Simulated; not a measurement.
# V_C (−1) in a 128-atom cell of C (Fd-3m), part 2 of 2

Aim: the structure, spin and electronic states of V_C in C (Fd-3m) with charge −1. The model is a cell of 128 host atoms with 1 C taken out.

Plane-wave PAW DFT, PBEsol; relaxation and single points of a defect supercell at fixed charge in a uniform background.

So far: The starting structure; Relaxing the atoms, PBEsol.

**3. Single point**

Level of this step: plane-wave PAW DFT, PBEsol; single point of a charged defect supercell on the structure relaxed with PBEsol; PAW set soft_1.

Defect states can disperse in a cell of this size, so the energy is taken again at a 2×2×2 shifted mesh, on the relaxed structure. This run also reports how far each state near the gap is spread, and the spin density at the nuclei.

The sampling is now a 2×2×2 shifted mesh.

qm1_M3.point/input.yaml

```yaml
crystal:
  checkpoint: "../qm1_M3.relax.run"
  host: checkpoint
total_charge: -1
basis:
  ecutwfc: 420
  xc_grid: 2
hamiltonian:
  xc: pbesol
  pseudopotentials: { kind: paw, paw: { folder: soft_1 }, xc_functional: pbe }
kpoints:
  mp_grid: { grid: [2, 2, 2], shift: [0.5, 0.5, 0.5] }
magnetization:
  spin_polarized: true
  initial_magnetization: 3
  spin_locking: { lock_magnetization: hard }
scf:
  occupations: { method: fermi_dirac, width: 0.01 }
  max_iter: 100
output:
  forces: true
  eigenvalues: true
  charged_corrections:
    epsilon: 5.87
    static_epsilon: 5.87
    defect_position: [0.5, 0.5, 0.5]
  eigenstates: { localisation: true }
  populations: true
  efg: {}
checkpoint:
  read: "../qm1_M3.relax.run"
  write: "../qm1_M3.point.run"
  compress: false
  write_wavefunctions: false
  write_every: 100000
```

Run with:

```sh
$ dft run input.yaml --threads 8 --pin off --max-ram 15073MiB --backend cpu --events-out ev --progress --plain --runs-dir out
```

Numbers of over 12 decimals in the logs are rounded to 6 here.

The program printed:

```text
[...]
Warning: the atoms were moved onto the symmetric positions of the space group found under crystal.symmetry.tolerance 1.0e-5 (fractional; [...]
Warning: checkpoint.read: the run can stay near the saved state's solution: 125 site(s) moved relative to the saved geometry (max |Δs| = 7.048e-6 fractional); [...]
crystal.checkpoint: the structure is that of <dir>, a `relax` run, at its step 6: its result, under pbesol at a charge of -1 e; 127 atoms read, 0 with a starting moment; crystal.structure_sha256 for this input is
[...]
Crystal: 127 atoms, lattice volume = 718.100 Å³
Basis set: ecut = 420 eV, 14163 PW (Γ), exchange–correlation on 144×144×144 points (8 copies of the dense FFT grid, shifted against one another)
Bands: 383, of which v1, the nominal top of the filled ones, is band 255 counted from 1 (254 counted from 0)
Symmetry: 6 space group operations
[...]
k-points: 2 of 8 (time reversal used)
[...]
Starting moments: Σ|m| = 3 μB on 127 of 127 sites; this step starts from the density that it was given
[...]
iter 1 solved again at ethr=4.95e-6 eV; its pass at ethr=3.10e-3 eV (dr2=2.52e-2 eV) is discarded
[...]
SCF iter   6: F=-31305.420631 eV  HF=-31305.420631 eV  |F-HF|=1.01e-9  |Δ(HF+E_count)|=   3.03e-8  Δρ=8.85e-7 (↑8.85e-7 ↓8.60e-7)  dr2=1.23e-8  dr2_m=5.01e-10  M=3.000 μB ∫|m|=3.257 μB  ethr=1.96e-11  ⟨swp⟩=9.2  Hψ=5717  notcnv=0
SCF 1 converged in 6 iterations: F = -31305.420631 eV  dr2 = 1.23e-8
[...]
SCF converged after 6 iterations
Stability checked in part: among states of this total moment the steps that led to this state did not find it unstable. No probe was made; neither looks for a lower state of another moment (fixed_total_moment; see scf.lower_state_search)
Magnetization: 3.0000 μB (256.0000 up, 253.0000 down)
Absolute magnetization: 3.2586 μB (∫|ρ↑−ρ↓|, with the PAW one-centre terms)
[...]
Per-site moments (μB) at R_I (Å): [(-0.000165862, 0.634753), (0.000939965, 0.634671), (-0.000132921, 0.634671), [... 124 left out ...]
Free energy (F): -31305.420631 eV
[...]
Internal energy: -31305.420631 eV  (E = F + TS)
E sigma→0 (E₀):  -31305.420631 eV
Fermi energy:    15.358498 (↑ 16.352803, ↓ 14.356558) eV
[...]
--- Forces (eV/Å), atoms counted from 1 ---
  atom   1  C      0.03415045     0.03415045     0.03415045
  atom   2  C     -0.03400027    -0.03400027    -0.03400027
  [... 50 atoms left out ...]
  atom  53  C      0.01155801     0.02884811     0.02884811
  atom  54  C     -0.17473468     0.09240275     0.09240275
  atom  55  C      0.05055626     0.00052505     0.01062022
  [... 5 atoms left out ...]
  atom  61  C      0.05055626     0.01062022     0.00052505
  [... 16 atoms left out ...]
  atom  78  C      0.09240275    -0.17473468     0.09240275
  [... 5 atoms left out ...]
  atom  84  C      0.09240275     0.09240275    -0.17473468
  atom  85  C     -0.13881364    -0.13881364    -0.13881364
  atom  86  C      0.05422032     0.05422032     0.02774477
  [... 3 atoms left out ...]
  atom  90  C      0.00052505     0.01062022     0.05055626
  [... 1 atom left out ...]
  atom  92  C      0.05422032     0.02774477     0.05422032
  [... 35 atoms left out ...]
  max |Σ_I F_I| component: 1.81e-5 eV/Å
--- PAW observables at the nuclei: V_zz in 10²¹ V/m², potentials from the cell's mean, atoms counted from 1 ---
  [... 104 lines on atoms farther from the defect left out ...]
  atom  53  C  V_zz =    -0.701504   η = 0.4966   by run symmetry: allowed
            electrostatic potential = -419.308631 V   contact ρ = 859.997624 e/Å³   contact ρ_s (e/Å³): all electrons -0.065211, valence -0.070688
  atom  54  C  V_zz =    -1.475290   η = 0.0129   by run symmetry: allowed
[...]
atom  55  C  V_zz =    -0.715044   η = 0.4878   by run symmetry: allowed
[...]
atom  61  C  V_zz =    -0.715044   η = 0.4878   by run symmetry: allowed
[...]
atom  78  C  V_zz =    -1.475290   η = 0.0129   by run symmetry: allowed
[...]
atom  84  C  V_zz =    -1.475290   η = 0.0129   by run symmetry: allowed
[...]
atom  85  C  V_zz =    -1.490187   η = 0.0000   by run symmetry: allowed
[...]
atom  86  C  V_zz =    -0.715131   η = 0.5072   by run symmetry: allowed
[...]
atom  90  C  V_zz =    -0.715044   η = 0.4878   by run symmetry: allowed
[...]
atom  92  C  V_zz =    -0.715131   η = 0.5072   by run symmetry: allowed
[...]
--- Charged-cell corrections in eV (Makov–Payne, q = -1.000 e, ε = 5.870) ---
[...]
E_corr1          = +0.395605  (monopole, q²α_M/2εL)
[...]
--- Band table (eV) ---
[...]
[... further k-points left out ...]
--- Löwdin populations: 127 sites ---
  site symbol       q [e]    m [muB]
     0      C      3.9922    -0.0004
     1      C      3.9922     0.0016
  [... 50 atoms left out ...]
    52      C      3.9834    -0.0159
    53      C      4.0984     0.6158
    54      C      3.9833    -0.0161
  [... 5 atoms left out ...]
    60      C      3.9833    -0.0161
  [... 16 atoms left out ...]
    77      C      4.0984     0.6158
  [... 5 atoms left out ...]
    83      C      4.0984     0.6158
    84      C      4.0995     0.6116
    85      C      3.9830    -0.0159
  [... 3 atoms left out ...]
    89      C      3.9833    -0.0161
  [... 1 atom left out ...]
    91      C      3.9830    -0.0159
  [... 35 atoms left out ...]
  spilling = 0.003405 (of n_electrons = 509.000000)
```

It took 94 s on 8 threads of Arm Neoverse N1, shared host; peak memory 5.3 GiB; 12 min of CPU time.

The column dr2 measures how far the density is from self-consistency, as an energy; F and HF (Harris–Foulkes) agree once it is small.

Under PBEsol at a 2×2×2 shifted mesh the largest force component on this structure is 0.17 eV/Å, so it isn't at rest in these settings.

From eigenstates.tsv, first k-point; energies on the run's zero. The participation number counts the atoms that a state is spread over, of 127; bands count from 0.

```tsv
spin	band	energy (eV)	occupation	participation	largest share on	share
down	247	12.034	1.00	116.6	C4	0.01
down	248	12.034	1.00	116.6	C34	0.01
down	249	12.438	1.00	71.3	C54	0.05
down	250	12.606	1.00	20.1	C54	0.11
down	251	12.963	1.00	120.6	C54	0.01
down	252	12.963	1.00	120.6	C84	0.01
down	253	15.995	0.00	5.0	C85	0.43
down	254	16.246	0.00	6.7	C78	0.29
down	255	16.246	0.00	6.7	C54	0.33
down	256	17.927	0.00	117.3	C125	0.01
down	257	17.927	0.00	117.3	C119	0.01
up	250	12.443	1.00	117.0	C85	0.02
up	251	12.899	1.00	114.4	C84	0.02
up	252	12.899	1.00	114.4	C78	0.02
up	253	14.743	1.00	4.8	C85	0.44
up	254	14.979	1.00	7.8	C84	0.27
up	255	14.979	1.00	7.8	C78	0.27
up	256	17.903	0.00	118.2	C126	0.01
up	257	17.903	0.00	118.2	C126	0.01
up	258	17.919	0.00	117.2	C43	0.02
up	259	17.955	0.00	118.5	C50	0.01
up	260	17.955	0.00	118.5	C20	0.01
```

Under PBEsol at the first k-point of a 2×2×2 shifted mesh, the highest filled state is spin up, spread over 8 of 127 atoms, and the lowest empty one, 1.02 eV above it, is spin down, spread over 5 of 127 atoms.

Valence electrons by atom (Löwdin), nearest atoms first, with the excess over far atoms of the same element, which can also hold differences between inequivalent host sites (the log counts sites from 0):

```tsv
atom	distance from the centre (Å)	electrons	excess
C54	1.64	4.098	0.106
C85	1.65	4.099	0.107
C84	1.65	4.098	0.106
C78	1.65	4.098	0.106
C61	2.50	3.983	-0.009
C53	2.50	3.983	-0.009
C55	2.50	3.983	-0.009
C92	2.50	3.983	-0.009
```

The largest moments in the atoms' spheres: C78 0.27, C84 0.27, C54 0.27, C85 0.27, C87 0.02, C93 0.02 μB.

Isotropic hyperfine couplings from the contact spin densities (Fermi contact term with core polarisation, no dipolar part), the largest:

```tsv
atom	isotope	distance from the centre (Å)	contact spin density (e/Å³)	A (MHz)
C54	13C	1.64	1.37	76.3
C78	13C	1.65	1.37	76.3
C84	13C	1.65	1.37	76.3
C85	13C	1.65	1.36	75.6
C24	13C	3.87	0.193	10.7
C30	13C	3.87	0.193	10.7
C72	13C	3.88	0.193	10.7
C89	13C	3.88	0.193	10.7
C101	13C	3.88	0.193	10.7
C113	13C	3.88	0.193	10.7
```

**4. What came out**

```json
{
 "charge": "−1",
 "total moment": "3.00 μB, locked in the input",
 "energy gained in the first finished relaxation of this state as set up": "7.68 eV, from the randomly displaced start",
 "largest displacement from the ideal sites": "0.11 Å",
 "atoms nearest to the centre": "C 1.64, C 1.65, C 1.65, C 1.65, C 2.50, C 2.50, C 2.50, C 2.50, C 2.50, C 2.50, C 2.50, C 2.50, C 2.50, C 2.50 Å",
 "correction by place-levels, image charge and alignment (PBEsol)": "0.54 eV",
 "highest filled state at the first k-point": "spin up, spread over 8 of 127 atoms",
 "lowest empty state at the first k-point": "1.02 eV above it, spin down, spread over 5 of 127 atoms"
}
```

In words: At charge −1 the cell relaxes by 7.68 eV from its start (a figure that depends in part on that start) in its first finished relaxation; after the last one (PBEsol) atoms stand up to 0.11 Å from the ideal sites; at the first k-point the highest filled state is spread over 8 of 127 atoms and the lowest empty one lies 1.02 eV above it. place-levels (PBEsol) holds charge −1 at 3 μB (lowest) and 1 μB (0.18 eV over the lowest), and puts (0/−1) at 1.77 eV and (−1/−2) at 3.68 eV above the valence top, with a gap of 4.02 eV. The energy fell by 7.679 eV from the randomly displaced start; against the sites as typed, C78 ends farthest off, by 0.11 Å, once the mean shift is taken out. Against a neutral run at the same places, place-levels reads the difference in charge as narrow (1.36 Å where it is widest against the cell, wide from 1.42 Å); the carrier so read can be that of either run. What this leaves open: PBEsol makes the gap too small and tends to spread out bound carriers; force components of up to 0.17 eV/Å remain in a run at the final settings.

[Logs are printed without paths, hosts, clocks, repeated set-up lines and the standing remarks that a program may print on its own settings, such as how far it seeks lower states.]

[Hosts, paths, dates, database ids (printed as entryN), source tags and the programs' standing remarks are cut or masked in the printed files.]

[A defect's name tells the site on which it was built; relaxed atoms can leave that site.]

[For some hosts the program warned that the k-mesh of the response run may be too coarse for force constants and the static dielectric constant; such warnings are not shown here.]
